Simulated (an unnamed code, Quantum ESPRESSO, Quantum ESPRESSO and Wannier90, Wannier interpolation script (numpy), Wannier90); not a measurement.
## Sn: spin Hall conductivity from Wannier functions

Wanted: a Wannier model of Sn with spin–orbit coupling and its spin Hall conductivity.

Main program and level: Quantum ESPRESSO and Wannier90; PBE, plane waves, spinors with spin–orbit coupling; Wannier interpolation.

The database entry behind the starting cell differs from later determinations by our own check (about 0.3 % short, nanocrystals), so it need not match the best structure at ambient conditions.

### Step 1. The structure

It takes space group Fd-3m (No. 227, cubic). The conventional cell has a = 6.467 Å, b = 6.467 Å, c = 6.467 Å, α = 90.00°, β = 90.00°, γ = 90.00°. Sn has 4 Sn at 2.80 Å nearest.

Coordinates:

```cif
data_structure
_symmetry_space_group_name_H-M 'P 1'
_symmetry_Int_Tables_number 1
_cell_length_a 4.5726
_cell_length_b 4.5726
_cell_length_c 4.5726
_cell_angle_alpha 60.000
_cell_angle_beta 60.000
_cell_angle_gamma 60.000
_cell_volume 67.61
loop_
_atom_site_label
_atom_site_type_symbol
_atom_site_fract_x
_atom_site_fract_y
_atom_site_fract_z
_atom_site_occupancy
Sn1 Sn 0.00000 0.00000 0.00000 1
Sn2 Sn 0.25000 0.25000 0.25000 1
```

The cell is taken from the Crystallography Open Database. This is not the structure that the element takes at ambient conditions.

### Step 2. SCF on spinors

Without spin–orbit coupling the spin Hall conductivity of a non-magnetic crystal vanishes, so the run uses two-component states. It also sets the energy scale for the windows of the Wannier step.

The input, scf.in:

```
&control
  calculation = 'scf', prefix = 'w', outdir = './tmp', pseudo_dir = './pseudo'
/
&system
  ibrav = 0, nat = 2, ntyp = 1
  ecutwfc = 61
  occupations = 'smearing', smearing = 'fd', degauss = 0.003675
  nbnd = 39
  noncolin = .true., lspinorb = .true.
/
&electrons
  conv_thr = 1e-09, mixing_beta = 0.4, mixing_mode = 'TF', electron_maxstep = 100
/
CELL_PARAMETERS angstrom
 0.00000000 3.23334280 3.23334280
 3.23334280 0.00000000 3.23334280
 3.23334280 3.23334280 0.00000000
ATOMIC_SPECIES
 Sn 1.0 Sn.upf
ATOMIC_POSITIONS crystal
 Sn 0.00000000 0.00000000 0.00000000
 Sn 0.25000000 0.25000000 0.25000000
K_POINTS automatic
 4 4 4 0 0 0
```

The run is started by

```bash
$ OMP_NUM_THREADS=1 mpirun -n 2 pw.x -nk 2 -in scf.in > scf.out
```

The program printed:

```text
[excerpt: banner, timings and solver notes left out]
Program PWSCF v.7.5 starts
     bravais-lattice index     =            0
     lattice parameter (alat)  =       8.6410  a.u.
     unit-cell volume          =     456.2279 (a.u.)^3
     number of atoms/cell      =            2
     number of atomic types    =            1
     number of electrons       =        28.00
     number of Kohn-Sham states=           39
     kinetic-energy cutoff     =      61.0000  Ry
     charge density cutoff     =     244.0000  Ry
     scf convergence threshold =      1.0E-09
     mixing beta               =       0.4000
     number of iterations used =            8  TF        mixing
     Exchange-correlation= PBE
                           (   1   4   3   4   0   0   0)
     Non magnetic calculation with spin-orbit
     celldm(1)=   8.641032  celldm(2)=   0.000000  celldm(3)=   0.000000
     celldm(4)=   0.000000  celldm(5)=   0.000000  celldm(6)=   0.000000
     crystal axes: (cart. coord. in units of alat)
               a(1) = (   0.000000   0.707107   0.707107 )
               a(2) = (   0.707107   0.000000   0.707107 )
               a(3) = (   0.707107   0.707107   0.000000 )
     reciprocal axes: (cart. coord. in units 2 pi/alat)
               b(1) = ( -0.707107  0.707107  0.707107 )
               b(2) = (  0.707107 -0.707107  0.707107 )
               b(3) = (  0.707107  0.707107 -0.707107 )
     PseudoPot. # 1 for Sn read from file:
     ./pseudo/Sn.upf
     Pseudo is Norm-conserving + core correction, Zval = 14.0
     Generated using ONCVPSP code by D. R. Hamann
     atomic species   valence    mass     pseudopotential
     Sn               14.00     1.00000     Sn( 1.00)
     48 Sym. Ops., with inversion, found (24 have fractional translation)
   Cartesian axes
     site n.     atom                  positions (alat units)
         1        Sn     tau(   1) = (   0.0000000   0.0000000   0.0000000  )
         2        Sn     tau(   2) = (   0.3535534   0.3535534   0.3535534  )
     number of k points=     8  Fermi-Dirac smearing, width (Ry)=  0.0037
                       cart. coord. in units 2pi/alat
        k(    1) = (   0.0000000   0.0000000   0.0000000), wk =   0.0156250
        k(    2) = (   0.1767767   0.1767767  -0.1767767), wk =   0.1250000
        k(    3) = (  -0.3535534  -0.3535534   0.3535534), wk =   0.0625000
        k(    4) = (   0.3535534   0.0000000   0.0000000), wk =   0.0937500
        k(    5) = (  -0.1767767  -0.5303301   0.5303301), wk =   0.3750000
        k(    6) = (   0.0000000  -0.3535534   0.3535534), wk =   0.1875000
        k(    7) = (  -0.7071068   0.0000000   0.0000000), wk =   0.0468750
[... cut ...]
   -12.9766 -12.9766 -12.9328 -12.9328 -12.8773 -12.8773 -12.7966 -12.7966
   -12.7161 -12.7161 -12.6714 -12.6714  -0.4256  -0.4256   1.9647   1.9647
     5.2639   5.2639   6.3028   6.3028   9.5159   9.5159  11.6483  11.6483
    12.8218  12.8218  13.4362  13.4362  16.4481  16.4481  17.4106
          k = 0.0000-0.3536 0.3536 (  3669 PWs)   bands (ev):
   -13.9715 -13.9715 -13.9319 -13.9319 -13.8950 -13.8950 -13.8433 -13.8433
   -12.9889 -12.9889 -12.9288 -12.9288 -12.8714 -12.8714 -12.7907 -12.7907
   -12.7159 -12.7159 -12.6776 -12.6776  -0.9148  -0.9148   2.6596   2.6596
     5.1744   5.1744   7.0374   7.0374   9.8160   9.8160  12.2037  12.2037
    12.4387  12.4387  12.6858  12.6858  14.6868  14.6868  15.9796
          k =-0.7071 0.0000 0.0000 (  3692 PWs)   bands (ev):
   -13.9543 -13.9543 -13.9543 -13.9543 -13.8663 -13.8663 -13.8663 -13.8663
   -12.9554 -12.9554 -12.9554 -12.9554 -12.8417 -12.8417 -12.8417 -12.8417
   -12.6878 -12.6878 -12.6878 -12.6878   0.7086   0.7086   0.7086   0.7086
     5.7357   5.7357   5.7357   5.7357   9.0624   9.0624   9.0624   9.0624
    16.0111  16.0111  16.0111  16.0111  17.7131  17.7131  17.7131
          k =-0.7071 0.3536 0.0000 (  3676 PWs)   bands (ev):
   -13.9689 -13.9689 -13.9371 -13.9371 -13.8917 -13.8917 -13.8417 -13.8417
   -12.9773 -12.9773 -12.9184 -12.9184 -12.8597 -12.8597 -12.8417 -12.8417
   -12.7160 -12.7160 -12.6572 -12.6572   0.7439   0.7439   0.7975   0.7975
     5.0617   5.0617   5.2403   5.2403  11.5358  11.5358  11.8516  11.8516
    12.2997  12.2997  12.3231  12.3231  17.2448  17.2451  17.5726
     the Fermi energy is     8.2123 ev
!    total energy              =    -315.05560176 Ry
     estimated scf accuracy    <          9.5E-10 Ry
     smearing contrib. (-TS)   =      -0.00026466 Ry
     internal energy E=F+TS    =    -315.05533710 Ry
     The total energy is F=E-TS. E is the sum of the following terms:
     one-electron contribution =    -141.19185352 Ry
     hartree contribution      =      87.05900289 Ry
     xc contribution           =     -88.12550683 Ry
     ewald contribution        =    -172.79697964 Ry
     convergence has been achieved in  10 iterations
     XML data file, charge density, pseudopotentials, collected wavefunctions
     Called by init_run:
     Called by electrons:
     Called by c_bands:
     Called by *egterg:
     Called by h_psi:
                                        0.00s GPU  (     178 calls)
     General routines
     Parallel routines
=------------------------------------------------------------------------------=
   JOB DONE.
=------------------------------------------------------------------------------=
=------------------------------------------------------------------------------=
   JOB DONE.
=------------------------------------------------------------------------------=
```

It took 37 s on 2 MPI ranks of Intel Xeon at 2.70GHz, shared host; 73 s of CPU time.

Numbers from this step:

```
Fermi energy : 8.212 eV
```

The run, held to time reversal, converged; its Fermi energy lies at 8.21 eV on this program's zero.

### Step 3. Reference path

A path that lies mostly off the mesh serves as the test of the interpolation.

The input, bands.in:

```
&control
  calculation = 'bands', prefix = 'w', outdir = './tmp', pseudo_dir = './pseudo', verbosity = 'low'
/
&system
  ibrav = 0, nat = 2, ntyp = 1
  ecutwfc = 61
  occupations = 'smearing', smearing = 'fd', degauss = 0.003675
  nbnd = 39
  noncolin = .true., lspinorb = .true.
/
&electrons
  conv_thr = 1e-09, mixing_beta = 0.4, mixing_mode = 'TF', electron_maxstep = 100, diago_full_acc = .true.
/
CELL_PARAMETERS angstrom
 0.00000000 3.23334280 3.23334280
 3.23334280 0.00000000 3.23334280
 3.23334280 3.23334280 0.00000000
ATOMIC_SPECIES
 Sn 1.0 Sn.upf
ATOMIC_POSITIONS crystal
 Sn 0.00000000 0.00000000 0.00000000
 Sn 0.25000000 0.25000000 0.25000000
K_POINTS crystal_b
6
 0.00000000 0.00000000 0.00000000 10
 0.50000000 0.00000000 0.50000000 10
 0.62500000 0.25000000 0.62500000 10
 0.37500000 0.37500000 0.75000000 10
 0.00000000 0.00000000 0.00000000 10
 0.50000000 0.50000000 0.50000000 10
```

The run is started by

```bash
$ OMP_NUM_THREADS=1 mpirun -n 2 pw.x -nk 2 -in bands.in > bands.out
```

The program printed:

```text
[excerpt: banner, timings and solver notes left out]
[banner, memory and clock lines left out]
     bravais-lattice index     =            0
     lattice parameter (alat)  =       8.6410  a.u.
     unit-cell volume          =     456.2279 (a.u.)^3
     number of atoms/cell      =            2
     number of atomic types    =            1
     number of electrons       =        28.00
     number of Kohn-Sham states=           39
     kinetic-energy cutoff     =      61.0000  Ry
     charge density cutoff     =     244.0000  Ry
     Exchange-correlation= PBE
[...]
11.5808  11.5808  13.9714  13.9714  16.1511  16.1511  16.7656
          k = 0.3536 0.3536 0.3536 (  3648 PWs)   bands (ev):
   -13.9724 -13.9724 -13.9221 -13.9221 -13.9010 -13.9010 -13.8459 -13.8459
   -12.9716 -12.9716 -12.9500 -12.9500 -12.8881 -12.8881 -12.7324 -12.7324
   -12.7190 -12.7190 -12.7108 -12.7108  -0.7730  -0.7730   1.9139   1.9139
     6.8865   6.8865   7.3207   7.3207   8.2673   8.2673  11.3695  11.3695
    11.5753  11.5753  13.9470  13.9470  16.7446  16.7446  17.1732
     XML data file, pseudopotentials, collected wavefunctions
                                        0.00s GPU  (    1107 calls)
                                        0.00s GPU  (    1107 calls)
```

It took 1.8 min on 2 MPI ranks.

### Step 4. States on the Wannier mesh

This interface needs every point of a uniform mesh, without symmetry, and many empty states for the outer window.

The input, nscf.in:

```
&control
  calculation = 'nscf', prefix = 'w', outdir = './tmp', pseudo_dir = './pseudo', verbosity = 'low'
/
&system
  ibrav = 0, nat = 2, ntyp = 1
  ecutwfc = 61
  occupations = 'smearing', smearing = 'fd', degauss = 0.003675
  nbnd = 46
  noncolin = .true., lspinorb = .true.
  nosym = .true., noinv = .true.
/
&electrons
  conv_thr = 1e-09, mixing_beta = 0.4, mixing_mode = 'TF', electron_maxstep = 100, diago_full_acc = .true.
/
CELL_PARAMETERS angstrom
 0.00000000 3.23334280 3.23334280
 3.23334280 0.00000000 3.23334280
 3.23334280 3.23334280 0.00000000
ATOMIC_SPECIES
 Sn 1.0 Sn.upf
ATOMIC_POSITIONS crystal
 Sn 0.00000000 0.00000000 0.00000000
 Sn 0.25000000 0.25000000 0.25000000
K_POINTS crystal
64
 0.0000000000 0.0000000000 0.0000000000 0.01562500
 0.0000000000 0.0000000000 0.2500000000 0.01562500
 0.0000000000 0.0000000000 0.5000000000 0.01562500
 ... (the rest of the uniform mesh)
```

The run is started by

```bash
$ OMP_NUM_THREADS=1 mpirun -n 2 pw.x -nk 2 -in nscf.in > nscf.out
```

The program printed:

```text
[excerpt: banner, timings and solver notes left out]
[banner, memory and clock lines left out]
     bravais-lattice index     =            0
     lattice parameter (alat)  =       8.6410  a.u.
     unit-cell volume          =     456.2279 (a.u.)^3
     number of atoms/cell      =            2
     number of atomic types    =            1
     number of electrons       =        28.00
     number of Kohn-Sham states=           46
     kinetic-energy cutoff     =      61.0000  Ry
     charge density cutoff     =     244.0000  Ry
[...]
-13.0268 -13.0268 -12.8951 -12.8951 -12.8707 -12.8707 -12.7549 -12.7549
   -12.7498 -12.7498 -12.6839 -12.6839  -1.8248  -1.8248   4.2084   4.2084
     7.3412   7.3412   7.7801   7.7801   8.6302   8.6302  11.1645  11.1645
    11.4614  11.4614  12.8407  12.8407  14.6030  14.6030  15.1309  15.1309
    15.1666  15.1666  16.9477  16.9477  20.0484  20.0484
     the Fermi energy is     8.2123 ev
     (compare with:     8.2123 eV, computed in scf)
     XML data file, pseudopotentials, collected wavefunctions
                                        0.00s GPU  (    1351 calls)
                                        0.00s GPU  (    1351 calls)
```

It took 2.7 min on 2 MPI ranks; 5.5 min of CPU time.

### Step 5. Overlaps, projections and spin matrices

Overlaps between neighbouring points give spreads and the position operator; the spin matrices serve the spin current.

The input, pw2wan.in:

```
&inputpp
  outdir = './tmp', prefix = 'w', seedname = 'w'
  write_mmn = .true., write_amn = .true., write_spn = .true., spn_formatted = .true.
/
```

The run is started by

```bash
$ OMP_NUM_THREADS=1 mpirun -n 2 pw2wannier90.x -in pw2wan.in > pw2wannier90.out
```

The program printed:

```text
[excerpt: banner, timings and solver notes left out]
[banner, memory and clock lines left out]
     Reading nscf_save data
     ./tmp/w.save/
     IMPORTANT: XC functional enforced from input :
     Exchange-correlation= PBE
                           (   1   4   3   4   0   0   0)
     Any further DFT definition will be discarded
     Please, verify this is what you really want
     Reading collected, re-writing distributed wavefunctions
      Spin CASE ( non-collinear )
  Wannier mode is: standalone
  -----------------
  *** Reading nnkp
  -----------------
[...]
0.000000    0.000000    0.000000  1  1  1    1.000000
[... cut ...]
  *** Compute  A projections
  Number of local k points =       64
  AMN calculated
  ---------------
  *** Compute  M
  ---------------
  Number of local k points =       64
  MMN calculated
  ------------------
  *** Compute  Spin
  ------------------
  Number of local k points =       64
  SPIN calculated
  *** Orbital terms are not computed
  *** SHC terms are not computed
  ----------------
  *** Write bands
  ----------------
  *** Plot info is not printed
  *** Parity info is not printed
  ------------
  *** Stop pp
  ------------
     Internal routines:
     Internal routines:
```

The job ended after 28 s (2 MPI ranks).

### Step 6. Wannier90

The subspace is chosen for smoothness across the zone with the frozen states kept; with no localisation steps the functions are the projections of the trial orbitals on that subspace.

The input, w.win:

```
num_wann = 16
num_bands = 26
exclude_bands = 1-20
dis_win_max = 16.63
dis_froz_max = 10.46
dis_num_iter = 100
dis_conv_tol = 1e-7
dis_mix_ratio = 0.8
num_iter = 0
conv_tol = 1e-6
conv_window = 4
num_print_cycles = 50
guiding_centres = true
spinors = true
spn_formatted = true
write_u_matrices = true
begin projections
f=0.000000,0.000000,0.000000:s;p
f=0.250000,0.250000,0.250000:s;p
end projections
begin unit_cell_cart
ang
 0.00000000 3.23334280 3.23334280
 3.23334280 0.00000000 3.23334280
 3.23334280 3.23334280 0.00000000
end unit_cell_cart
begin atoms_frac
Sn 0.00000000 0.00000000 0.00000000
Sn 0.25000000 0.25000000 0.25000000
end atoms_frac
mp_grid = 4 4 4
begin kpoints
 0.0000000000 0.0000000000 0.0000000000
 0.0000000000 0.0000000000 0.2500000000
 0.0000000000 0.0000000000 0.5000000000
 ... (the rest of the uniform mesh)
end kpoints
```

The run is started by

```bash
$ OMP_NUM_THREADS=1 mpirun -n 2 wannier90.x w > wannier90.out
```

The program printed:

```text
[excerpt: banners, tables of k-points and intermediate centres left out]
                                    SYSTEM
                                    ------
                              Lattice Vectors (Ang)
                    a_1     0.000000   3.233343   3.233343
                    a_2     3.233343   0.000000   3.233343
                    a_3     3.233343   3.233343   0.000000
                   Unit Cell Volume:      67.60600  (Ang^3)
                        Reciprocal-Space Vectors (Ang^-1)
                    b_1    -0.971624   0.971624   0.971624
                    b_2     0.971624  -0.971624   0.971624
                    b_3     0.971624   0.971624  -0.971624
 *----------------------------------------------------------------------------*
 |   Site       Fractional Coordinate          Cartesian Coordinate (Ang)     |
 +----------------------------------------------------------------------------+
 | sn   1   0.00000   0.00000   0.00000   |    0.00000   0.00000   0.00000    |
 | sn   2   0.25000   0.25000   0.25000   |    1.61667   1.61667   1.61667    |
 *----------------------------------------------------------------------------*
                                ------------
                                K-POINT GRID
                                ------------
             Grid size =  4 x  4 x  4      Total points =   64
 *---------------------------------- MAIN ------------------------------------*
 |  Number of Wannier Functions               :                16             |
 |  Number of Objective Wannier Functions     :                16             |
 |  Number of input Bloch states              :                26             |
[... cut ...]
                   ------------------------------------------
 +---------------------------------------------------------------------+<-- DIS
 |  Iter     Omega_I(i-1)      Omega_I(i)      Delta (frac.)    Time   |<-- DIS
 +---------------------------------------------------------------------+<-- DIS
[... further iterations ...]
             <<<      Delta < 1.000E-07  over  3 iterations     >>>
             <<< Disentanglement convergence criteria satisfied >>>
        Final Omega_I    34.03273734 (Ang^2)
 +----------------------------------------------------------------------------+
 Writing checkpoint file w.chk... done
 *------------------------------- WANNIERISE ---------------------------------*
[... further iterations ...]
 | Iter  Delta Spread     RMS Gradient      Spread (Ang^2)  |<-- CONV
 +--------------------------------------------------------------------+<-- CONV
 Initial State
      0     0.531E+02     0.0000000000       53.1311543692  <-- CONV
 Final State
  WF centre and spread    1  ( -0.000000, -0.000000, -0.000000 )     2.11674420
  WF centre and spread    2  (  0.000000, -0.000000,  0.000000 )     2.11674420
  WF centre and spread    3  (  0.000000, -0.000000,  0.000000 )     3.72196369
  WF centre and spread    4  (  0.000000, -0.000000,  0.000000 )     3.72196369
  WF centre and spread    5  ( -0.000000, -0.000000,  0.000000 )     3.72204033
  WF centre and spread    6  ( -0.000000,  0.000000, -0.000000 )     3.72204033
  WF centre and spread    7  (  0.000000,  0.000000, -0.000000 )     3.72204033
  WF centre and spread    8  ( -0.000000, -0.000000, -0.000000 )     3.72204033
  WF centre and spread    9  (  1.616671,  1.616671,  1.616671 )     2.11674422
  WF centre and spread   10  (  1.616671,  1.616671,  1.616671 )     2.11674422
  WF centre and spread   11  (  1.616671,  1.616671,  1.616671 )     3.72196372
  WF centre and spread   12  (  1.616671,  1.616671,  1.616671 )     3.72196371
  WF centre and spread   13  (  1.616671,  1.616671,  1.616671 )     3.72204035
  WF centre and spread   14  (  1.616671,  1.616671,  1.616671 )     3.72204035
  WF centre and spread   15  (  1.616671,  1.616671,  1.616671 )     3.72204035
  WF centre and spread   16  (  1.616671,  1.616671,  1.616671 )     3.72204035
  Sum of centres and spreads ( 12.933371, 12.933371, 12.933371 )    53.13115437
         Spreads (Ang^2)       Omega I      =    34.032737339
        ================       Omega D      =     0.215883731
                               Omega OD     =    18.882533299
    Final Spread (Ang^2)       Omega Total  =    53.131154369
 Writing checkpoint file w.chk... done
 *---------------------------------------------------------------------------*
 |                               PLOTTING                                    |
 *---------------------------------------------------------------------------*
 All done: wannier90 exiting
```

This step gave:

```yaml
gauge_invariant_spread: 34.03 Å²
diagonal_spread: 0.2159 Å²
off_diagonal_spread: 18.88 Å²
total_spread: 53.13 Å²
```

[end of part 1 of 2]

[Logs and program files are shortened in this print: banners, set-up blocks, solver, clock and traceback lines can be left out without a mark of their own.]

[Logs are printed without paths, hosts, clocks, repeated set-up lines and the standing remarks that a program may print on its own settings, such as how far it seeks lower states.]

[Hosts, paths, dates, database ids (printed as entryN), source tags and the programs' standing remarks are cut or masked in the printed files.]

[Where a cell is said to come from a database of computed structures, the database is the Materials Project.]

[Lattice constants of own cells that a recipe calls measured were typed without a cited source.]
